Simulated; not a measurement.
# Preparing YOF (P4/nmm) as a host crystal, part 3 of 3

Aim: the runs on the perfect crystal YOF (P4/nmm) that a defect calculation needs first.

Plane-wave PAW DFT, LDA; single point of the host's primitive cell on a dense mesh (the session's first sound run).

So far: Set-up; Primitive cell on a dense mesh; Self-consistent run; Defect free supercell relaxed from its symmetric sites.

**5. Defect free supercell relaxed from displaced atoms**

This step: plane-wave PAW DFT, LDA; relaxation of the defect-free supercell from random displacements, a test of the host's stability.

pristine.rattled/input.yaml reads:

```yaml
crystal:
  lattice:
    - [7.5414530236, 7.5414530236, 0.0]
    - [-7.5414530236, 7.5414530236, 0.0]
    - [0.0, 0.0, 10.7106554206]
  atoms:
    - { symbol: "Y", position: [0.125, 0.375, 0.3565836712] }
    - { symbol: "Y", position: [0.375, 0.125, 0.3565836712] }
    - { symbol: "Y", position: [0.125, 0.125, 0.1434163288] }
    - { symbol: "Y", position: [0.375, 0.375, 0.1434163288] }
    - { symbol: O, position: [0.0, 0.0, 0.25] }
    - { symbol: O, position: [0.25, 0.25, 0.25] }
    - { symbol: O, position: [0.0, 0.25, 0.25] }
    - { symbol: O, position: [0.25, 0.0, 0.25] }
    - { symbol: F, position: [0.0, 0.25, 0.0] }
    - { symbol: F, position: [0.25, 0.0, 0.0] }
    - { symbol: F, position: [0.0, 0.0, 0.0] }
    - { symbol: F, position: [0.25, 0.25, 0.0] }
    - { symbol: "Y", position: [0.125, 0.375, 0.8565836712] }
    - { symbol: "Y", position: [0.375, 0.125, 0.8565836712] }
    - { symbol: "Y", position: [0.125, 0.125, 0.6434163288] }
    - { symbol: "Y", position: [0.375, 0.375, 0.6434163288] }
    - { symbol: O, position: [0.0, 0.0, 0.75] }
    - { symbol: O, position: [0.25, 0.25, 0.75] }
    - { symbol: O, position: [0.0, 0.25, 0.75] }
    - { symbol: O, position: [0.25, 0.0, 0.75] }
    - { symbol: F, position: [0.0, 0.25, 0.5] }
    - { symbol: F, position: [0.25, 0.0, 0.5] }
    - { symbol: F, position: [0.0, 0.0, 0.5] }
    - { symbol: F, position: [0.25, 0.25, 0.5] }
    - { symbol: "Y", position: [0.125, 0.875, 0.3565836712] }
    - { symbol: "Y", position: [0.375, 0.625, 0.3565836712] }
    - { symbol: "Y", position: [0.125, 0.625, 0.1434163288] }
    - { symbol: "Y", position: [0.375, 0.875, 0.1434163288] }
    - { symbol: O, position: [0.0, 0.5, 0.25] }
    - { symbol: O, position: [0.25, 0.75, 0.25] }
    - { symbol: O, position: [0.0, 0.75, 0.25] }
    - { symbol: O, position: [0.25, 0.5, 0.25] }
    - { symbol: F, position: [0.0, 0.75, 0.0] }
    - { symbol: F, position: [0.25, 0.5, 0.0] }
    - { symbol: F, position: [0.0, 0.5, 0.0] }
    - { symbol: F, position: [0.25, 0.75, 0.0] }
    - { symbol: "Y", position: [0.125, 0.875, 0.8565836712] }
    - { symbol: "Y", position: [0.375, 0.625, 0.8565836712] }
    - { symbol: "Y", position: [0.125, 0.625, 0.6434163288] }
    - { symbol: "Y", position: [0.375, 0.875, 0.6434163288] }
    - { symbol: O, position: [0.0, 0.5, 0.75] }
    - { symbol: O, position: [0.25, 0.75, 0.75] }
    - { symbol: O, position: [0.0, 0.75, 0.75] }
    - { symbol: O, position: [0.25, 0.5, 0.75] }
    - { symbol: F, position: [0.0, 0.75, 0.5] }
    - { symbol: F, position: [0.25, 0.5, 0.5] }
    - { symbol: F, position: [0.0, 0.5, 0.5] }
    - { symbol: F, position: [0.25, 0.75, 0.5] }
    - { symbol: "Y", position: [0.625, 0.375, 0.3565836712] }
    - { symbol: "Y", position: [0.875, 0.125, 0.3565836712] }
    - { symbol: "Y", position: [0.625, 0.125, 0.1434163288] }
    - { symbol: "Y", position: [0.875, 0.375, 0.1434163288] }
    - { symbol: O, position: [0.5, 0.0, 0.25] }
    - { symbol: O, position: [0.75, 0.25, 0.25] }
    - { symbol: O, position: [0.5, 0.25, 0.25] }
    - { symbol: O, position: [0.75, 0.0, 0.25] }
    - { symbol: F, position: [0.5, 0.25, 0.0] }
    - { symbol: F, position: [0.75, 0.0, 0.0] }
    - { symbol: F, position: [0.5, 0.0, 0.0] }
    - { symbol: F, position: [0.75, 0.25, 0.0] }
    - { symbol: "Y", position: [0.625, 0.375, 0.8565836712] }
    - { symbol: "Y", position: [0.875, 0.125, 0.8565836712] }
    - { symbol: "Y", position: [0.625, 0.125, 0.6434163288] }
    - { symbol: "Y", position: [0.875, 0.375, 0.6434163288] }
    - { symbol: O, position: [0.5, 0.0, 0.75] }
    - { symbol: O, position: [0.75, 0.25, 0.75] }
    - { symbol: O, position: [0.5, 0.25, 0.75] }
    - { symbol: O, position: [0.75, 0.0, 0.75] }
    - { symbol: F, position: [0.5, 0.25, 0.5] }
    - { symbol: F, position: [0.75, 0.0, 0.5] }
    - { symbol: F, position: [0.5, 0.0, 0.5] }
    - { symbol: F, position: [0.75, 0.25, 0.5] }
    - { symbol: "Y", position: [0.625, 0.875, 0.3565836712] }
    - { symbol: "Y", position: [0.875, 0.625, 0.3565836712] }
    - { symbol: "Y", position: [0.625, 0.625, 0.1434163288] }
    - { symbol: "Y", position: [0.875, 0.875, 0.1434163288] }
    - { symbol: O, position: [0.5, 0.5, 0.25] }
    - { symbol: O, position: [0.75, 0.75, 0.25] }
    - { symbol: O, position: [0.5, 0.75, 0.25] }
    - { symbol: O, position: [0.75, 0.5, 0.25] }
    - { symbol: F, position: [0.5, 0.75, 0.0] }
    - { symbol: F, position: [0.75, 0.5, 0.0] }
    - { symbol: F, position: [0.5, 0.5, 0.0] }
    - { symbol: F, position: [0.75, 0.75, 0.0] }
    - { symbol: "Y", position: [0.625, 0.875, 0.8565836712] }
    - { symbol: "Y", position: [0.875, 0.625, 0.8565836712] }
    - { symbol: "Y", position: [0.625, 0.625, 0.6434163288] }
    - { symbol: "Y", position: [0.875, 0.875, 0.6434163288] }
    - { symbol: O, position: [0.5, 0.5, 0.75] }
    - { symbol: O, position: [0.75, 0.75, 0.75] }
    - { symbol: O, position: [0.5, 0.75, 0.75] }
    - { symbol: O, position: [0.75, 0.5, 0.75] }
    - { symbol: F, position: [0.5, 0.75, 0.5] }
    - { symbol: F, position: [0.75, 0.5, 0.5] }
    - { symbol: F, position: [0.5, 0.5, 0.5] }
    - { symbol: F, position: [0.75, 0.75, 0.5] }
basis:
  ecutwfc: 420
  xc_grid: 2
hamiltonian:
  xc: lda
kpoints:
  mp_grid: { grid: [1, 1, 1] }
scf:
  occupations: { method: fermi_dirac, width: 0.01 }
  max_iter: 80
output:
  forces: true
relax:
  f_tol: 0.01
  max_steps: 120
  random_displacement: { amplitude: 0.08, seed: 57 }
checkpoint:
  write: "../pristine.rattled.run"
  compress: false
  write_wavefunctions: false
  write_every: 100000
```

Launch:

```sh
$ dft run input.yaml --threads 4 --pin off --max-ram 7536MiB --backend cpu --events-out ev --progress --plain --runs-dir out
```

Numbers of over 12 decimals in the logs are rounded to 6 here.

The program printed:

```text
[...]
Crystal: 96 atoms, lattice volume = 1218.305 Å³
Basis set: ecut = 420 eV, 23799 PW (Γ), exchange–correlation on 144×144×144 points (8 copies of the dense FFT grid, shifted against one another)
Bands: 480, of which v1, the nominal top of the filled ones, is band 384 counted from 1 (383 counted from 0)
Symmetry: 1 space group operations
k-points: 1
[...]
SCF iter   1: F=—  HF=-163236.307248 eV  |F-HF|=—  |Δ(HF+E_count)|=         —  Δρ=1.83e-2  dr2=3.28e0  ethr=1.77e-3  ⟨swp⟩=5.0  Hψ=1576  notcnv=0  defer=77
[...]
SCF iter   8: F=-163235.463577 eV  HF=-163235.463577 eV  |F-HF|=1.59e-7  |Δ(HF+E_count)|=   3.68e-8  Δρ=6.75e-6  dr2=4.13e-7  ethr=3.26e-10  ⟨swp⟩=3.0  Hψ=1188  notcnv=0
SCF 1 converged in 8 iterations: F = -163235.463577 eV  dr2 = 4.13e-7
[...]
relax step   1: F+E_penalty+E_count = -163235.46357679 eV  Δ(F+E_penalty+E_count) = +0.000e0 eV  max|allowed force component| = 2.375e0 eV/Å  Δτ_max = 0.0000 Å  (8 SCF iters, dr2 threshold 2.50e-6 eV, accepted)
[...]
relax step   2: F+E_penalty+E_count = -163237.66233251 eV  Δ(F+E_penalty+E_count) = -2.199e0 eV  max|allowed force component| = 1.196e0 eV/Å  Δτ_max = 0.1949 Å  (7 SCF iters, dr2 threshold 1.00e-4 eV, accepted)
relax step   3: F+E_penalty+E_count = -163239.26642433 eV  Δ(F+E_penalty+E_count) = -1.604e0 eV  max|allowed force component| = 3.053e-2 eV/Å  Δτ_max = 0.1216 Å  (6 SCF iters, dr2 threshold 8.95e-5 eV, accepted)
relax step   4: F+E_penalty+E_count = -163239.26642967 eV  Δ(F+E_penalty+E_count) = -5.340e-6 eV  max|allowed force component| = 3.066e-2 eV/Å  Δτ_max = 0.0000 Å  (5 SCF iters, accepted)
SCF iter   1: F=—  HF=-163239.269977 eV  |F-HF|=—  |Δ(HF+E_count)|=         —  Δρ=1.34e-3  dr2=9.19e-3  ethr=1.97e-5  ⟨swp⟩=3.0  Hψ=903  notcnv=0  defer=89
[...]
SCF iter   7: F=-163239.269142 eV  HF=-163239.269142 eV  |F-HF|=2.56e-9  |Δ(HF+E_count)|=   6.35e-8  Δρ=7.81e-7  dr2=7.65e-9  ethr=1.30e-11  ⟨swp⟩=4.0  Hψ=1273  notcnv=0
SCF 5 converged in 7 iterations: F = -163239.269142 eV  dr2 = 7.65e-9
relax step   5: F+E_penalty+E_count = -163239.26914151 eV  Δ(F+E_penalty+E_count) = -2.712e-3 eV  max|allowed force component| = 1.738e-3 eV/Å  Δτ_max = 0.0167 Å  (7 SCF iters, accepted)
SCF converged after 7 iterations
Free energy (F): -163239.269142 eV
[...]
Internal energy: -163239.269142 eV  (E = F + TS)
E sigma→0 (E₀):  -163239.269142 eV
Fermi energy:    11.139140 eV
[...]
--- Forces (eV/Å), atoms counted from 1 ---
  atom   1  Y     -0.00075985    -0.00019266     0.00016746
  atom   2  Y      0.00036383     0.00022047    -0.00006444
  atom   3  Y      0.00048543    -0.00000910     0.00009048
  atom   4  Y     -0.00079139    -0.00044020    -0.00035146
  atom   5  O      0.00046437    -0.00026646    -0.00023838
  atom   6  O      0.00019347     0.00000888    -0.00010167
  atom   7  O      0.00014978    -0.00025480    -0.00015178
  atom   8  O     -0.00008429    -0.00008117    -0.00034207
  atom   9  F     -0.00039456     0.00038241    -0.00033715
  atom  10  F     -0.00021192    -0.00094681    -0.00000758
  atom  11  F     -0.00094204     0.00020600     0.00019359
  atom  12  F      0.00070456    -0.00014104     0.00001245
  atom  13  Y     -0.00043054     0.00017966     0.00049721
  atom  14  Y     -0.00060987     0.00036045     0.00010036
  atom  15  Y      0.00006724     0.00060445    -0.00010998
  atom  16  Y     -0.00080268     0.00085892    -0.00005361
  atom  17  O      0.00019539    -0.00002344     0.00016391
  atom  18  O     -0.00022444    -0.00015000    -0.00009166
  atom  19  O      0.00002710    -0.00022717    -0.00011686
  atom  20  O     -0.00076213     0.00021259    -0.00042202
  atom  21  F     -0.00057815     0.00021478    -0.00034852
  atom  22  F     -0.00071061    -0.00116953    -0.00021924
  atom  23  F     -0.00121210    -0.00028627    -0.00011664
  atom  24  F      0.00031273    -0.00050744     0.00004948
  atom  25  Y      0.00059984    -0.00051354     0.00001752
  atom  26  Y      0.00052573     0.00020873     0.00011688
  atom  27  Y      0.00017974    -0.00025930     0.00001504
  atom  28  Y      0.00055538    -0.00034427     0.00014353
  atom  29  O      0.00051649     0.00010459     0.00012378
  atom  30  O      0.00006375    -0.00002996     0.00000079
  atom  31  O      0.00008520    -0.00003337     0.00021061
  atom  32  O      0.00030806    -0.00022599     0.00009034
  atom  33  F     -0.00022436     0.00098628    -0.00022891
  atom  34  F      0.00051816    -0.00006080     0.00022652
  atom  35  F     -0.00064781     0.00083415     0.00011048
  atom  36  F      0.00016038     0.00003465     0.00026771
  atom  37  Y      0.00000582     0.00081215    -0.00043494
  atom  38  Y      0.00017470     0.00041146    -0.00017162
  atom  39  Y     -0.00001166     0.00023670    -0.00024284
  atom  40  Y      0.00034471     0.00075311    -0.00059492
[...]
atom  85  Y     -0.00055332     0.00070277     0.00039084
  atom  86  Y     -0.00049591     0.00022859     0.00049447
  atom  87  Y     -0.00012973     0.00001202     0.00022350
  atom  88  Y     -0.00057466     0.00014887    -0.00036025
  atom  89  O     -0.00008182     0.00012998     0.00026396
  atom  90  O      0.00003367     0.00055527    -0.00024625
  atom  91  O      0.00010408    -0.00003521    -0.00027830
  atom  92  O     -0.00045888     0.00053737     0.00050313
  atom  93  F      0.00047300     0.00066531    -0.00016126
  atom  94  F      0.00039917    -0.00136587     0.00021868
  atom  95  F     -0.00007162    -0.00053107     0.00033260
  atom  96  F      0.00173804    -0.00004039    -0.00026376
  max |Σ_I F_I| component: 4.85e-5 eV/Å
--- Relaxed structure (5 steps of the walk, 5 accepted, 0 SCFs on fresh bases) ---
  F+E_penalty+E_count = -163239.26914151 eV   max|allowed force component| = 1.738e-3 eV/Å
  atoms:
    - { symbol: Y, position: [0.124785, 0.375150, 0.357036] }
    - { symbol: Y, position: [0.374780, 0.125155, 0.357049] }
    - { symbol: Y, position: [0.124773, 0.125152, 0.143988] }
    - { symbol: Y, position: [0.374783, 0.375144, 0.143981] }
    - { symbol: O, position: [-0.000246, 0.000191, 0.250518] }
    - { symbol: O, position: [0.249791, 0.250121, 0.250514] }
    - { symbol: O, position: [-0.000210, 0.250190, 0.250512] }
    - { symbol: O, position: [0.249756, 0.000126, 0.250536] }
    - { symbol: F, position: [-0.000275, 0.249971, 0.000520] }
    - { symbol: F, position: [0.249855, 0.000249, 0.000534] }
    - { symbol: F, position: [-0.000146, -3.2167584901466676e-5, 0.000516] }
    - { symbol: F, position: [0.249722, 0.250253, 0.000513] }
    - { symbol: Y, position: [0.124770, 0.375103, 0.857037] }
    - { symbol: Y, position: [0.374775, 0.125105, 0.857049] }
    - { symbol: Y, position: [0.124772, 0.125099, 0.643996] }
    - { symbol: Y, position: [0.374770, 0.375100, 0.643976] }
    - { symbol: O, position: [-0.000256, 0.000134, 0.750519] }
    - { symbol: O, position: [0.249793, 0.250075, 0.750514] }
    - { symbol: O, position: [-0.000213, 0.250133, 0.750513] }
    - { symbol: O, position: [0.249745, 7.001814203318191e-5, 0.750546] }
    - { symbol: F, position: [-0.000249, 0.249997, 0.500521] }
    - { symbol: F, position: [0.249926, 0.000237, 0.500536] }
    - { symbol: F, position: [-8.276186030492611e-5, -5.541501440560163e-6, 0.500522] }
    - { symbol: F, position: [0.249737, 0.250237, 0.500513] }
    - { symbol: Y, position: [0.124766, 0.875154, 0.357045] }
    - { symbol: Y, position: [0.374756, 0.625156, 0.357032] }
    - { symbol: Y, position: [0.124761, 0.625149, 0.143976] }
    - { symbol: Y, position: [0.374766, 0.875158, 0.143985] }
    - { symbol: O, position: [-0.000246, 0.500185, 0.250515] }
    - { symbol: O, position: [0.249777, 0.750127, 0.250499] }
    - { symbol: O, position: [-0.000216, 0.750188, 0.250511] }
    - { symbol: O, position: [0.249757, 0.500125, 0.250494] }
    - { symbol: F, position: [-0.000323, 0.749966, 0.000516] }
    - { symbol: F, position: [0.249770, 0.500248, 0.000496] }
    - { symbol: F, position: [-0.000222, 0.499965, 0.000510] }
    - { symbol: F, position: [0.249693, 0.750242, 0.000499] }
    - { symbol: Y, position: [0.124752, 0.875094, 0.857052] }
    - { symbol: Y, position: [0.374747, 0.625099, 0.857034] }
    - { symbol: Y, position: [0.124751, 0.625104, 0.643976] }
    - { symbol: Y, position: [0.374750, 0.875112, 0.643992] }
    - { symbol: O, position: [-0.000255, 0.500136, 0.750518] }
    - { symbol: O, position: [0.249768, 0.750072, 0.750499] }
    - { symbol: O, position: [-0.000228, 0.750130, 0.750514] }
    - { symbol: O, position: [0.249741, 0.500071, 0.750493] }
    - { symbol: F, position: [-0.000383, 0.749998, 0.500517] }
    - { symbol: F, position: [0.249851, 0.500238, 0.500493] }
    - { symbol: F, position: [-0.000145, 0.500000, 0.500508] }
    - { symbol: F, position: [0.249616, 0.750238, 0.500503] }
    - { symbol: Y, position: [0.624776, 0.375171, 0.357040] }
    - { symbol: Y, position: [0.874780, 0.125162, 0.357051] }
    - { symbol: Y, position: [0.624781, 0.125153, 0.143993] }
    - { symbol: Y, position: [0.874772, 0.375151, 0.143978] }
    - { symbol: O, position: [0.499753, 0.000188, 0.250503] }
    - { symbol: O, position: [0.749791, 0.250121, 0.250518] }
    - { symbol: O, position: [0.499792, 0.250192, 0.250525] }
    - { symbol: O, position: [0.749759, 0.000124, 0.250539] }
    - { symbol: F, position: [0.499725, 0.249967, 0.000529] }
    - { symbol: F, position: [0.749843, 0.000316, 0.000537] }
    - { symbol: F, position: [0.499854, -3.071701395085391e-5, 0.000504] }
    - { symbol: F, position: [0.749729, 0.250311, 0.000514] }
    - { symbol: Y, position: [0.624764, 0.375123, 0.857032] }
    - { symbol: Y, position: [0.874763, 0.125111, 0.857048] }
    - { symbol: Y, position: [0.624776, 0.125114, 0.643989] }
    - { symbol: Y, position: [0.874775, 0.375107, 0.643979] }
    - { symbol: O, position: [0.499746, 0.000145, 0.750498] }
    - { symbol: O, position: [0.749792, 0.250081, 0.750514] }
    - { symbol: O, position: [0.499786, 0.250143, 0.750519] }
    - { symbol: O, position: [0.749743, 7.872868572450509e-5, 0.750537] }
    - { symbol: F, position: [0.499745, 0.250066, 0.500518] }
    - { symbol: F, position: [0.749920, 0.000319, 0.500538] }
    - { symbol: F, position: [0.499918, 6.061708074453498e-5, 0.500506] }
    - { symbol: F, position: [0.749743, 0.250323, 0.500508] }
    - { symbol: Y, position: [0.624765, 0.875159, 0.357051] }
    - { symbol: Y, position: [0.874767, 0.625151, 0.357035] }
    - { symbol: Y, position: [0.624764, 0.625166, 0.143980] }
    - { symbol: Y, position: [0.874766, 0.875159, 0.143993] }
    - { symbol: O, position: [0.499756, 0.500189, 0.250503] }
    - { symbol: O, position: [0.749779, 0.750124, 0.250517] }
    - { symbol: O, position: [0.499784, 0.750190, 0.250521] }
    - { symbol: O, position: [0.749756, 0.500126, 0.250488] }
    - { symbol: F, position: [0.499681, 0.749966, 0.000517] }
    - { symbol: F, position: [0.749770, 0.500310, 0.000490] }
    - { symbol: F, position: [0.499771, 0.499963, 0.000494] }
    - { symbol: F, position: [0.749685, 0.750313, 0.000516] }
    - { symbol: Y, position: [0.624754, 0.875105, 0.857045] }
    - { symbol: Y, position: [0.874752, 0.625100, 0.857034] }
    - { symbol: Y, position: [0.624752, 0.625125, 0.643973] }
    - { symbol: Y, position: [0.874759, 0.875110, 0.643994] }
    - { symbol: O, position: [0.499745, 0.500141, 0.750497] }
    - { symbol: O, position: [0.749770, 0.750078, 0.750516] }
    - { symbol: O, position: [0.499769, 0.750140, 0.750526] }
    - { symbol: O, position: [0.749743, 0.500077, 0.750481] }
    - { symbol: F, position: [0.499619, 0.750060, 0.500522] }
    - { symbol: F, position: [0.749864, 0.500323, 0.500492] }
    - { symbol: F, position: [0.499851, 0.500068, 0.500495] }
    - { symbol: F, position: [0.749610, 0.750321, 0.500519] }
```

Elapsed: 34 s, on 4 threads of AMD EPYC 9R14 (Zen 4), shared host; peak memory 1.8 GiB; 2.1 min of CPU time.

Step by step:

```
step  energy less that of the first step (eV)  largest force component (eV/Å)
   1                                   0.0000                          2.3747
   2                                  -2.1988                          1.1963
   3                                  -3.8028                          0.0305
   4                                  -3.8029                          0.0307
   5                                  -3.8056                          0.0017
```

The relaxation ends 40 meV an atom lower than the displaced start, with a largest force component of 0.0017 eV/Å.

**6. Results**

| Property | Result |
| --- | --- |
| supercell relaxed in its symmetry less the displaced and relaxed one | 0.000 eV |
| energy an atom at the zone centre alone less that on the dense mesh | 0.005 eV |

Step 5: The energy fell by 3.806 eV from the randomly displaced start; the atoms end within 0.005 Å of the sites as typed, once the mean shift is taken out. The displaced cell ends within 0.01 eV of the symmetric one relaxed in its symmetry, so no lower structure shows in this supercell. All at zero temperature.

[Logs are printed without paths, hosts, clocks, repeated set-up lines and the standing remarks that a program may print on its own settings, such as how far it seeks lower states.]

[Hosts, paths, dates, database ids (printed as entryN), source tags and the programs' standing remarks are cut or masked in the printed files.]

[Runs of the host that timed out are not shown.]

[For some hosts the program warned that the k-mesh of the response run may be too coarse for force constants and the static dielectric constant; such warnings are not always shown.]
